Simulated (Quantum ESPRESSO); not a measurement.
Records of electronic-structure calculations.

### Fixed-spin-moment curve of MnAs

Symmetry: P6_3/mmc, No. 194, hexagonal system. The conventional cell has a = 3.710 Å, b = 3.710 Å, c = 5.691 Å, α = 90.00°, β = 90.00°, γ = 120.00°. Nearest to Mn lie 6 As at 2.57 Å and 2 Mn at 2.85 Å. Nearest to As lie 6 Mn at 2.57 Å. Farther neighbours are not listed.

```yaml
method: LDA; plane waves with GBRV 1.5 LDA potentials, no spin-orbit coupling (and 1 further level or step)
program: Quantum ESPRESSO 7.5
settings_of_one_run: GBRV 1.5 LDA, potential files As: as_lda_v1.uspp.F.UPF, Mn: mn_lda_v1.5.uspp.F.UPF, cutoff 544.23 eV, 8×8×8 k-mesh, 32 bands, fermi-dirac occupations, smearing width 0.1 eV, collinear spin, SCF threshold 8.00e-9, starting moments 3.5 3.5 0 0 μB
cost: 12 runs, 7.3 min in all on 4 MPI ranks of Arm Neoverse V1, shared host (the runs of this entry)
notes: The database entry behind the starting cell differs from later determinations by our own check (0.1 to 0.3 % short, probably kX units). The run is spin-polarised, with a total moment of 5.90 μB a cell (absolute 6.52). All runs start parallel; opposed orders may lie lower.
moment_of_the_free_run: 5.90 μB a cell
energy_at_zero_total_moment: 1104 meV a cell over the lowest
delta_e_delta_m2_from_the_lowest_point_to_6p37_and_to_5p58_mu_b: 131 and 119 meV/μB²
```

At zero total moment the site moments vanish, so the 1104 meV a cell is the energy of forming them. The points show one minimum alone.

[Logs and program files are shortened in this print: banners, set-up blocks, solver, clock and traceback lines can be left out without a mark of their own.]

[Logs are printed without paths, hosts, clocks, repeated set-up lines and the standing remarks that a program may print on its own settings, such as how far it seeks lower states.]

[Hosts, paths, dates, database ids (printed as entryN), source tags and the programs' standing remarks are cut or masked in the printed files.]

[Where a cell is said to come from a database of computed structures, the database is the Materials Project.]
